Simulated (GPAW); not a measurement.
# AlAs: second-harmonic generation and kin

Wanted: χ(2) of AlAs below and across the gap.

Program: GPAW 26.7.0. Level of theory: DFT, LDA, plane-wave PAW (GPAW data sets), scalar-relativistic, independent-particle second-harmonic generation. Results are calculated unless marked as measured.

### Step 1. Starting point

The structure is cubic, space group F-43m (No. 216). Conventional cell: a = 5.661 Å, b = 5.661 Å, c = 5.661 Å, α = 90.00°, β = 90.00°, γ = 90.00°. As has 4 Al at 2.45 Å nearest. Nearest to Al lie 4 As at 2.45 Å. Farther neighbours are not listed.

### Step 2. Ground state

First the ground state: is it a metal or has it a gap?

This step: DFT, LDA, plane-wave PAW (GPAW data sets), scalar-relativistic, ground state (GPAW 26.7.0).

The input, gs.py:

```python
from ase import Atoms
from ase.dft.bandgap import bandgap
from gpaw import GPAW, PW, FermiDirac

atoms = Atoms(['As', 'Al'],
              cell=[[0.000000000000, 2.830400000000, 2.830400000000],
                    [2.830400000000, 0.000000000000, 2.830400000000],
                    [2.830400000000, 2.830400000000, 0.000000000000]],
              scaled_positions=[[0.750000000000, 0.750000000000, 0.750000000000],
                                [0.000000000000, 0.000000000000, 0.000000000000]],
              pbc=[True, True, True])
atoms.calc = GPAW(mode=PW(500), xc='LDA', kpts={'size': (7, 7, 7), 'gamma': True},
                  occupations=FermiDirac(0.05), maxiter=150, txt='gs.txt')
print('energy (eV)', atoms.get_potential_energy())
print('Fermi level (eV)', atoms.calc.get_fermi_level())
print('valence electrons', atoms.calc.get_number_of_electrons())
print('gap (eV)', bandgap(atoms.calc, output=None)[0])
print('direct gap (eV)', bandgap(atoms.calc, direct=True, output=None)[0])
atoms.calc.write('gs.gpw')
```

On the command line:

```
$ OMP_NUM_THREADS=1 python gs.py
```

Numbers of over 12 decimals in the logs are rounded to 6 here.

Output:

```text
__  _  _
 | _ |_)|_||  |
 |__||  | ||/\| - 26.7.0

Versions:
  Python: 3.12.14
  ASE:    3.29.0
  Numpy:  2.5.5
  Scipy:  1.18.1
  Libxc:  7.0.0

Input parameters:
  mode=PW(ecut=500.0),
  kpts=MonkhorstPack(size=(7, 7, 7), gamma=True),
  maxiter=150,
  occupations=Occupations(name='fermi-dirac', width=0.05, fixmagmom=False),
  xc=XC(name='LDA')

Diagonalizing LCAO Hamiltonian
Converting LCAO to pw mode

[...]
|          6 |         8.329 |     0.000 |
|          7 |         8.329 |     0.000 |

Gap: 1.453 eV
Transition (v -> c):
  (s=0, k=0, n=3, [0.00, 0.00, 0.00]) -> (s=0, k=16, n=4, [0.43, 0.43, 0.00])
Direct/indirect transitions are different
Direct gap: 1.869 eV
Transition at: (s=0, k=0, n=3, [0.00, 0.00, 0.00])

--- standard output ---
energy (eV) -10.500352
Fermi level (eV) 4.780619
valence electrons 8.0
gap (eV) 1.453331
direct gap (eV) 1.868912
[key lines of the parts left out:]
Converged in 8 steps
Free energy:     -10.500352
dipole moment: (-6.431264, -6.431264, -6.431264)  # |e|*Ang
```

Run time: 3.5 s. Hardware: 1 thread of Arm Neoverse V2, shared host; peak memory 0.13 GiB.

This step gave:

- energy: -10.50 eV
- Fermi energy: 4.781 eV
- gap on the k-mesh: 1.453 eV
- direct gap on the mesh: 1.869 eV
- electrons: 8

There is a gap, 1.45 eV on this mesh (points off the mesh can give less).

### Step 3. Momentum matrix elements

Second-order sums need momentum matrix elements between all pairs of bands on a mesh that isn't folded by the point group.

This step: DFT, LDA, plane-wave PAW (GPAW data sets), scalar-relativistic, bands at fixed density, momentum matrix elements (GPAW 26.7.0).

The input, nlo.py:

```python
from ase.dft.bandgap import bandgap
from gpaw import GPAW, FermiDirac
from gpaw.nlopt.matrixel import make_nlodata

calc = GPAW('gs.gpw').fixed_density(kpts={'size': (10, 10, 10), 'gamma': False}, nbands=20, convergence={'bands': 14},
                                    occupations=FermiDirac(0.001), symmetry={'point_group': False, 'time_reversal': True}, txt='nlo.txt')
print('gap (eV)', bandgap(calc, output=None)[0])
print('direct gap (eV)', bandgap(calc, direct=True, output=None)[0])
print('top band over the Fermi level (eV)', min(calc.get_eigenvalues(kpt=k)[13] for k in range(len(calc.get_ibz_k_points()))) - calc.get_fermi_level())
calc.write('nlo.gpw', mode='all')
make_nlodata('nlo.gpw', ni=0, nf=14).write('mml.npz')
```

On the command line:

```
$ OMP_NUM_THREADS=1 python nlo.py
```

Output:

```text
Diagonalizing LCAO Hamiltonian
Converting LCAO to pw mode
convergence criteria:
- Maximum integral of absolute [eigenst]ate change: 4e-08 eV^2 / valence electron
maximum number of iterations: 150

SCF iterations
|iter     |      energy | eigst |  dens |
|iter:   1||             | +2.24 |       |
|iter:   2||             | +0.93 |       |
|iter:   3||             | -1.39 |       |
|iter:   4||             | -3.13 |       |
|iter:   5||             | -5.04 |       |
|iter:   6||             | -6.62 |       |
|iter:   7||             | -7.69c|       |
SCF steps: 7
  __  _  _
[...]
Versions:
  Python: 3.12.14
  ASE:    3.29.0
  Numpy:  2.5.5
  Scipy:  1.18.1
  Libxc:  7.0.0

Input parameters:
  mode=PW(ecut=500.0),
  convergence={'bands': 14},
  gpts=array([21, 21, 21]),
  kpts=MonkhorstPack(size=(10, 10, 10), gamma=False),
  maxiter=150,
  nbands=20,
  occupations=Occupations(name='fermi-dirac', width=0.001, fixmagmom=False),
  parallel={},
  symmetry=Symmetry(point_group=False),
  xc=XC(name='LDA')

--- standard output ---
gap (eV) 1.473905
direct gap (eV) 2.165948
top band over the Fermi level (eV) 10.932784
At least 0.01 GB of memory is required on master.
Calculating momentum matrix elements for spin channel 0.
4.532814s |----------------------------------------| Time: 2.240s
```

It took 2.2 min on 1 thread; peak memory 0.49 GiB.

This step gave:

- direct gap on the mesh: 2.166 eV

### Step 4. Second-harmonic generation

The second-order response, which needs sums over three bands.

This step: DFT, LDA, plane-wave PAW (GPAW data sets), scalar-relativistic, independent-particle second-harmonic generation (GPAW 26.7.0).

The input, shg.py:

```python
import numpy as np
from gpaw.mpi import world
from gpaw.nlopt.basic import NLOData
from gpaw.nlopt.shg import get_shg

nlodata = NLOData.load('mml.npz', comm=world)
w = np.linspace(0.05, 6, 121)
for pol in ['xyz']:
    x = get_shg(nlodata, freqs=w, eta=0.1, pol=pol, eshift=1.0, gauge='lg', out_name=f'shg_{pol}.npy')
    np.savetxt(f'shg_{pol}.txt', np.c_[w, x[1].real * 1e12, x[1].imag * 1e12], fmt='%.5g', header='eV, Re and Im chi(2) in pm/V')
```

On the command line:

```
$ OMP_NUM_THREADS=1 python shg.py
```

Output:

```text

--- standard output ---
Calculating SHG spectrum (in 1 cores).
Calculation in the lg gauge for element xyz.
At least 26.92 MB of memory is required.
11.511564s |----------------------------------------| Time: 5.723s
```

Wall time 6.5 s (1 thread); peak memory 0.1 GiB.

Numbers from this step:

- largest chi(2) component at low energy: 44.15 pm/V
- largest chi(2) at a resonance: 480.3 pm/V

The |χ(2)(−2ω;ω,ω)|, xyz by pump photon energy:

| pump photon energy (eV) | \|χ(2)(−2ω;ω,ω)\|, xyz (pm/V) |
| --- | --- |
| 0.2 | 44.6 |
| 0.4 | 46.2 |
| 0.6 | 49.0 |
| 0.8 | 53.4 |
| 1.0 | 60.0 |
| 1.2 | 70.3 |
| 1.4 | 87.0 |
| 1.6 | 112 |
| 1.8 | 163 |
| 2.0 | 209 |
| 2.2 | 279 |
| 2.4 | 370 |
| 2.6 | 476 |
| 2.8 | 436 |
| 3.0 | 407 |
| 3.2 | 364 |
| 3.4 | 234 |
| 3.6 | 223 |
| 3.8 | 206 |
| 4.0 | 151 |
| 4.2 | 165 |
| 4.4 | 193 |
| 4.6 | 121 |
| 4.8 | 123 |
| 5.0 | 108 |
| 5.2 | 67.8 |
| 5.4 | 32.0 |
| 5.6 | 12.8 |
| 5.8 | 34.4 |
| 6.0 | 30.3 |

### Step 5. Shift current

The shift current is the intrinsic part of the bulk photovoltaic effect.

This step: DFT, LDA, plane-wave PAW (GPAW data sets), scalar-relativistic, independent-particle shift current (GPAW 26.7.0).

The input, shift.py:

```python
import numpy as np
from ase.units import Ha
from gpaw.mpi import world
from gpaw.nlopt.basic import NLOData
from gpaw.nlopt.shift import get_shift

nlodata = NLOData.load('mml.npz', comm=world)
w = np.linspace(0.0, 8, 121)
for pol in ['xyz']:
    x = get_shift(nlodata, freqs=w, eta=0.2, pol=pol, eshift=1.0 / Ha, Etol=0.01, out_name=f'shift_{pol}.npy')
    np.savetxt(f'shift_{pol}.txt', np.c_[w, x[1].real * 1e6], fmt='%.5g', header='eV, sigma in uA/V^2')
```

On the command line:

```
$ OMP_NUM_THREADS=1 python shift.py
```

Output:

```text

--- standard output ---
Calculating shift current (in 1 cores).
Calculation for element xyz.
At least 26.92 MB of memory is required.
0.827789s |----------------------------------------| Time: 0.332s
```

Run time: 0.96 s. Hardware: 1 thread; peak memory 0.1 GiB.

Read-outs, printed or worked out from the files:

| Item | Value |
| --- | --- |
| largest shift conductivity in size | 59.13 uA/V² |

Shift-current conductivity, xyz against photon energy:

| photon energy (eV) | shift-current conductivity, xyz (uA/V²) |
| --- | --- |
| 0.0 | 0 |
| 0.2 | 0.0470 |
| 0.4 | 0.0949 |
| 0.6 | 0.145 |
| 0.8 | 0.197 |
| 1.0 | 0.254 |
| 1.2 | 0.316 |
| 1.4 | 0.385 |
| 1.6 | 0.465 |
| 1.8 | 0.557 |
| 2.0 | 0.668 |
| 2.2 | 0.805 |
| 2.4 | 0.981 |
| 2.6 | 1.22 |
| 2.8 | 1.60 |
| 3.0 | 2.33 |
| 3.2 | 3.28 |
| 3.4 | 3.75 |
| 3.6 | 5.29 |
| 3.8 | 8.81 |
| 4.0 | 12.1 |
| 4.2 | 14.8 |
| 4.4 | 22.0 |
| 4.6 | 29.1 |
| 4.8 | 42.6 |
| 5.0 | 57.3 |
| 5.2 | 58.0 |
| 5.4 | 57.4 |
| 5.6 | 47.6 |
| 5.8 | 42.4 |
| 6.0 | 43.7 |
| 6.2 | 35.7 |
| 6.4 | 33.0 |
| 6.6 | 29.5 |
| 6.8 | 25.8 |
| 7.0 | 21.6 |
| 7.2 | 19.0 |
| 7.4 | 16.8 |
| 7.6 | 13.9 |
| 7.8 | 9.85 |
| 8.0 | 10.0 |

### Step 6. Scissors in SHG of 2 eV

A scissors shift moves all empty bands up rigidly, as a cheap stand-in for the quasiparticle correction.

This step: DFT, LDA, plane-wave PAW (GPAW data sets), scalar-relativistic, independent-particle second-harmonic generation (GPAW 26.7.0).

The input, shg.py:

```python
import numpy as np
from gpaw.mpi import world
from gpaw.nlopt.basic import NLOData
from gpaw.nlopt.shg import get_shg

nlodata = NLOData.load('mml.npz', comm=world)
w = np.linspace(0.05, 6, 121)
for pol in ['xyz']:
    x = get_shg(nlodata, freqs=w, eta=0.1, pol=pol, eshift=2.0, gauge='lg', out_name=f'shg_{pol}.npy')
    np.savetxt(f'shg_{pol}.txt', np.c_[w, x[1].real * 1e12, x[1].imag * 1e12], fmt='%.5g', header='eV, Re and Im chi(2) in pm/V')
```

On the command line:

```
$ OMP_NUM_THREADS=1 python shg.py
```

Output:

```text

--- standard output ---
Calculating SHG spectrum (in 1 cores).
Calculation in the lg gauge for element xyz.
At least 26.92 MB of memory is required.
11.573792s |----------------------------------------| Time: 5.709s
```

It took 6.3 s on 1 thread; peak memory 0.1 GiB.

Numbers from this step:

```
largest chi(2) component at low energy : 28.67 pm/V
largest chi(2) at a resonance          : 389.1 pm/V
```

The |χ(2)(−2ω;ω,ω)|, xyz by pump photon energy:

| pump photon energy (eV) | \|χ(2)(−2ω;ω,ω)\|, xyz (pm/V) |
| --- | --- |
| 0.2 | 28.9 |
| 0.4 | 29.5 |
| 0.6 | 30.7 |
| 0.8 | 32.5 |
| 1.0 | 35.0 |
| 1.2 | 38.6 |
| 1.4 | 43.5 |
| 1.6 | 50.7 |
| 1.8 | 61.7 |
| 2.0 | 79.8 |
| 2.2 | 106 |
| 2.4 | 156 |
| 2.6 | 194 |
| 2.8 | 240 |
| 3.0 | 377 |
| 3.2 | 386 |
| 3.4 | 315 |
| 3.6 | 321 |
| 3.8 | 210 |
| 4.0 | 182 |
| 4.2 | 160 |
| 4.4 | 126 |
| 4.6 | 120 |
| 4.8 | 134 |
| 5.0 | 131 |
| 5.2 | 104 |
| 5.4 | 87.6 |
| 5.6 | 50.7 |
| 5.8 | 57.1 |
| 6.0 | 56.3 |

The low-energy χ(2) xyz goes from 44.1 to 28.7 pm/V, at about the same cost with the bands' step included (this step alone took 6.3 s, against 6.5 s).

### Step 7. Outcome

- largest chi(2) component at low energy (second-harmonic generation, xyz, scissors 1 eV): 44.1 pm/V
- largest shift conductivity in size (shift current, scissors 1 eV): 59.1 uA/V²
- largest chi(2) component at low energy (scissors in SHG of 2 eV, xyz): 28.7 pm/V

What this shows: χ(2) at low energy, read on the largest component that both runs hold, moves in “scissors in SHG of 2 eV” (-35 %). The largest component at low energy is 44.1 pm/V with a scissors shift of 1 eV; the highest resonance of the components run reaches 480 pm/V on the program's fine grid, a height that hangs on mesh and broadening. Heights and fine structure depend on the k-mesh and the broadening typed. These are independent-particle sums without local fields or excitons; the scissors shift is typed, and χ(2) falls as the gap grows.

[Machine, clock and banner lines and Python warnings are left out of the logs.]

[Logs are printed without paths, hosts, clocks, repeated set-up lines and the standing remarks that a program may print on its own settings, such as how far it seeks lower states.]

[Hosts, paths, dates, database ids (printed as entryN), source tags and the programs' standing remarks are cut or masked in the printed files.]
